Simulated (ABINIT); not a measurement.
Two runs on In2S3 (R-3c).

It takes space group R-3c (No. 167, trigonal). Conventional cell: a = 6.561 Å, b = 6.561 Å, c = 17.570 Å, α = 90.00°, β = 90.00°, γ = 120.00°. Nearest to In lie 6 S at 2.51 to 2.75 Å. S has 4 In at 2.51 to 2.75 Å nearest. Farther neighbours and most contacts between anions are not listed.

```xyz
10
Lattice="3.2805 1.8940 5.8567 -3.2805 1.8940 5.8567 0.0000 -3.7880 5.8567" Properties=species:S:1:pos:R:3 pbc="T T T"
In    0.0000    0.0000    6.2374
In    0.0000    0.0000    2.5477
In    0.0000    0.0000   11.3327
In    0.0000    0.0000   15.0224
S    -1.2466    1.8940   10.2492
S    -1.0170   -2.0266   10.2492
S     2.2635    0.1326   10.2492
S     1.2466   -1.8940    7.3208
S     1.0170    2.0266    7.3208
S    -2.2635   -0.1326    7.3208
```

The cell and positions come from the Crystallography Open Database and are kept as given unless a step says otherwise.

The first (ABINIT, G0W0 on PBEsol, norm-conserving files, 2×2×2 mesh, 262 bands, screening to 106.1 eV, Godby-Needs plasmon pole) moved the gap on the mesh from 0.62 eV to 1.59 eV.

Question: What gap does the second give (ABINIT, evGW0 on PBEsol, norm-conserving files, 2×2×2 mesh, 262 bands, screening to 106.1 eV, Godby-Needs plasmon pole, carried to self-consistency)?

1.70 eV, that is +0.10 eV from the first. Updating the levels in G widens the gap a little.

A denser mesh or path gives a starting gap of 0.46 eV: the GW mesh misses a band edge, so its gaps are not the fundamental one.

The 2×2×2 mesh is coarse for this cell, which bears on the long-range parts of exchange and screening.

Measured cost of this study's runs, whether or not they are used above (ABINIT, PBEsol, In2S3, 10 atoms, cutoff 33 Ha), all on 8 MPI ranks of AMD EPYC 9R45 (Zen 5), shared host:

| run | k-mesh | bands | screening cutoff | frequencies | runs | wall time |
| --- | --- | --- | --- | --- | --- | --- |
| SCF | 4×4×4 | – | – | – | 1 | 87 s |
| states at fixed density | 2×2×2 | 288 | – | – | 1 | 2.8 min |
| screening | 2×2×2 | 262 | 3.9 Ha | plasmon pole | 1 | 99 s |
| G0W0 self-energy | 2×2×2 | 262 | 3.9 Ha | plasmon pole | 1 | 16 s |
| evGW0 self-energy, one cycle | 2×2×2 | 262 | 3.9 Ha | plasmon pole | 4 | 3.1 to 3.3 min each |

Each time is that of one step. Some steps read the files of earlier runs, which need not all be listed here.

[Paths, hosts, dates, memory and timing lines, banners, echoed tables and standing remarks are left out of the program output.]

[Logs are printed without paths, hosts, clocks, repeated set-up lines and the standing remarks that a program may print on its own settings, such as how far it seeks lower states.]

[Runs of the session that timed out or met a known fault of the program may be left out.]

[Hosts, paths, dates, database ids (printed as entryN), source tags and the programs' standing remarks are cut or masked in the printed files.]

[G0W0 gaps are taken among the corrected bands and points alone; a level outside them can change the order at an edge.]

[Where the unnamed code stands beside ABINIT at settings called matched, ABINIT's density can come from a denser mesh and the files from another edition; pairs whose starting gaps differed by over 0.03 eV were left out, so agreement reads better than it is.]
